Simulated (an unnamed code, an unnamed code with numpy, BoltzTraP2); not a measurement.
# CuI (Marshite): band edges, effective masses and transport, part 2 of 2

Aim: where do the bands of CuI (Marshite) have their extrema, how heavy are electrons and holes, and what Seebeck coefficient follows?

unnamed code; DFT LDA, scalar-relativistic, plane waves, PAW.

So far, gap on the ground-state mesh (eV): step 2 (a first look on a coarse mesh) 0.937; step 3 (relaxing the structure) 1.22; step 7 (curvature at the band edges) 1.22. Also hole density-of-states mass at 300 K (m_e): step 8 (Boltzmann transport at constant relaxation time) 1.79.

The database entry behind the starting cell differs from later determinations by our own check (about 0.15 % long (mineral sample)), so it need not match the best structure at ambient conditions.

### 9. BoltzTraP2

A public code on the same bands checks the own sums.

This step: DFT LDA, scalar-relativistic, plane waves, PAW; rigid bands, constant relaxation time (BoltzTraP2 26.3.1).

Launch:

```
> btp2 -vv -n 2 interpolate -m 8 -e -0.2 -E 0.2 boltztrap.boltztrap
> btp2 -vv -n 2 integrate interpolation.bt2 300:1000:300
```

Run time: 5.3 s. Hardware: 2 threads of AMD EPYC 9R45, shared host; peak memory 1.1 GiB.

Resolved: 1.6 or more steps of the interpolation mesh to the thermal or Fermi wavevector, and some 400 points in the thermal shell; interpolated between the rows of .condtens and .halltens to the stated doping; x, y and z agree. Transport, by row:

```csv
T (K),"doping (cm^-3, + holes)",mu - E_VBM (eV),S x (uV/K),sigma/tau x (1/(Ω m s)),kappa_e/tau x (W/(m K s)),"R_H xyz, B along z (cm³/C)",resolved by the mesh
300,-1.00e21,2.232,-37.4,6.97e19,5.24e14,-0.00484,yes
300,-3.00e20,1.934,-12.6,2.48e19,1.96e14,-0.02,yes
300,-1.00e20,1.639,-29.5,1.19e19,8.32e13,-0.0604,no
300,-3.00e19,1.436,-56.2,4.37e18,3.17e13,-0.212,no
300,-1.00e19,1.328,-95.9,1.68e18,1.09e13,-0.627,no
300,-1.00e18,1.219,-246.6,1.79e17,1.05e12,-6.46,no
300,1.00e18,0.1058,580.6,4.28e16,2.31e11,6.03,yes
300,1.00e19,0.045,383.1,4.29e17,2.32e12,0.599,yes
300,3.00e19,0.014,290.5,1.29e18,7.01e12,0.197,yes
300,1.00e20,-0.0261,193,4.30e18,2.40e13,0.0575,yes
300,3.00e20,-0.0786,113.3,1.27e19,7.82e13,0.0188,yes
300,1.00e21,-0.1837,55.5,3.93e19,2.72e14,0.00531,yes
600,-1.00e21,2.215,-72,6.90e19,1.10e15,-0.00486,yes
600,-3.00e20,1.923,-36.4,2.53e19,4.03e14,-0.0194,yes
600,-1.00e20,1.629,-50.7,1.16e19,1.61e14,-0.0616,yes
600,-3.00e19,1.422,-95.4,4.29e18,5.60e13,-0.209,no
600,-1.00e19,1.304,-158.9,1.58e18,1.89e13,-0.631,no
600,-1.00e18,1.151,-339,1.67e17,1.86e12,-6.38,yes
600,1.00e18,0.2697,665.7,4.15e16,4.36e11,5.64,yes
600,1.00e19,0.1498,467.7,4.14e17,4.38e12,0.564,yes
600,3.00e19,0.0912,373.7,1.24e18,1.32e13,0.187,yes
600,1.00e20,0.0226,272.4,4.12e18,4.46e13,0.0558,yes
600,3.00e20,-0.0519,184.7,1.22e19,1.38e14,0.0183,yes
600,1.00e21,-0.1713,104,3.84e19,4.81e14,0.00528,yes
900,-1.00e21,2.188,-97.4,6.83e19,1.73e15,-0.00487,yes
900,-3.00e20,1.899,-65.3,2.52e19,6.89e14,-0.0195,yes
900,-1.00e20,1.613,-77.6,1.12e19,2.36e14,-0.0622,yes
900,-3.00e19,1.397,-135,4.08e18,7.61e13,-0.211,yes
900,-1.00e19,1.264,-209.4,1.47e18,2.58e13,-0.636,yes
900,-1.00e18,1.06,-396.6,1.54e17,2.61e12,-6.39,yes
900,1.00e18,0.4549,714.6,3.96e16,8.11e11,5.41,yes
900,1.00e19,0.2757,519.4,3.95e17,6.30e12,0.547,yes
900,3.00e19,0.189,425.2,1.18e18,1.89e13,0.182,yes
900,1.00e20,0.0906,323,3.93e18,6.33e13,0.0544,yes
900,3.00e20,-0.0087,232.6,1.16e19,1.93e14,0.0179,yes
900,1.00e21,-0.1488,143.3,3.70e19,6.60e14,0.00522,yes
```

Where its mesh resolves the carriers it lies within 3 µV/K of the own sums, in the mean over directions.

### 10. Transport again, with the gap or the interpolation changed

Another number of star functions tests whether the interpolation has settled.

This step: DFT LDA, scalar-relativistic, plane waves, PAW (unnamed code with numpy post-processing).

Mean of the diagonal. Seebeck coefficient against n-type doping:

```csv
n-type doping (cm^-3),300 K (μV/K),600 K (μV/K),900 K (μV/K)
1.0e17,-440,-535,-572
1.0e18,-247,-338,-396
3.0e18,-,-248,-304
1.0e19,-91.2,-159,-209
3.0e19,-48.3,-94.2,-134
1.0e20,-25.5,-51.1,-78
3.0e20,-15.2,-35.3,-64.5
1.0e21,-40,-72.1,-
```

Mean of the diagonal. Table of Seebeck coefficient by p-type doping:

```csv
p-type doping (cm^-3),300 K (μV/K),600 K (μV/K),900 K (μV/K)
1.0e17,780,865,673
1.0e18,582,666,715
3.0e18,487,572,623
1.0e19,384,468,520
3.0e19,292,374,426
1.0e20,194,273,323
3.0e20,114,185,233
1.0e21,55.5,104,144
```

The hot, lightly doped rows show conduction by both carriers. Its onset is set by the gap, which a semilocal level does not get right.

Settings: bands on 20×20×20 points, 3700 star functions (12 a point), sums on 120×120×120; no shift of the gap.

For p-type 1e18 cm⁻³ at 900 K the Seebeck coefficient goes from 715 to 715 µV/K.

### 11. Results

- gap: 1.220 eV, direct
- valence-band maximum: Γ
- conduction-band minimum: Γ
- electron masses (mₑ): 0.137, 0.137, 0.137
- hole masses along [100], from the top branch down (mₑ): 0.568, 0.568, 0.184
- hole masses along [111], from the top branch down (mₑ): 1.24, 1.24, 0.138
- Seebeck coefficient at 300 K, n-type 1e19 cm⁻³ (x, y, z): -91, -91, -91 µV/K
- Seebeck coefficient at 300 K, p-type 1e19 cm⁻³ (x, y, z): 384, 384, 384 µV/K

**Reading.** CuI (Marshite) has a direct gap of 1.22 eV at this level, from Γ to Γ, with conductivity masses of 0.14 mₑ (from the curvature) for electrons and 0.66 mₑ (thermal average) for holes. The conduction valley is nearly isotropic. The valence top is 3-fold degenerate, so holes have several branches whose masses depend on direction. Spin–orbit coupling, left out here, would split a branch off, which lowers the hole density of states and the p-type Seebeck coefficient. At 1e20 cm⁻³ and 300 K the power factor over τ is larger for holes, by a factor of 21; equal relaxation times are assumed, which favours heavy bands. BoltzTraP2 and the finer own interpolation differ by 0 µV/K in the median over 29 shared points, 3 at most. In a two-band k·p picture mₑ/m* = 1 + E_P/E_g, which gives a Kane energy of 8 eV: the mass scales with the gap, so a level that opens the gap makes the electrons heavier. Between 1e17 and 1e18 cm⁻³ the Seebeck coefficient of holes falls by 198 µV/K, the (k/e) ln 10 = 198 µV/K a decade of a non-degenerate gas. Semilocal functionals usually give gaps that are too small, and light masses that are too light along with them. Spin–orbit coupling is left out, which can shift and split bands of the heavier elements.

[Launcher and loader lines and one remark on files are left out of these logs.]

[Logs are printed without paths, hosts, clocks, repeated set-up lines and the standing remarks that a program may print on its own settings, such as how far it seeks lower states.]

[Hosts, paths, dates, database ids (printed as entryN), source tags and the programs' standing remarks are cut or masked in the printed files.]
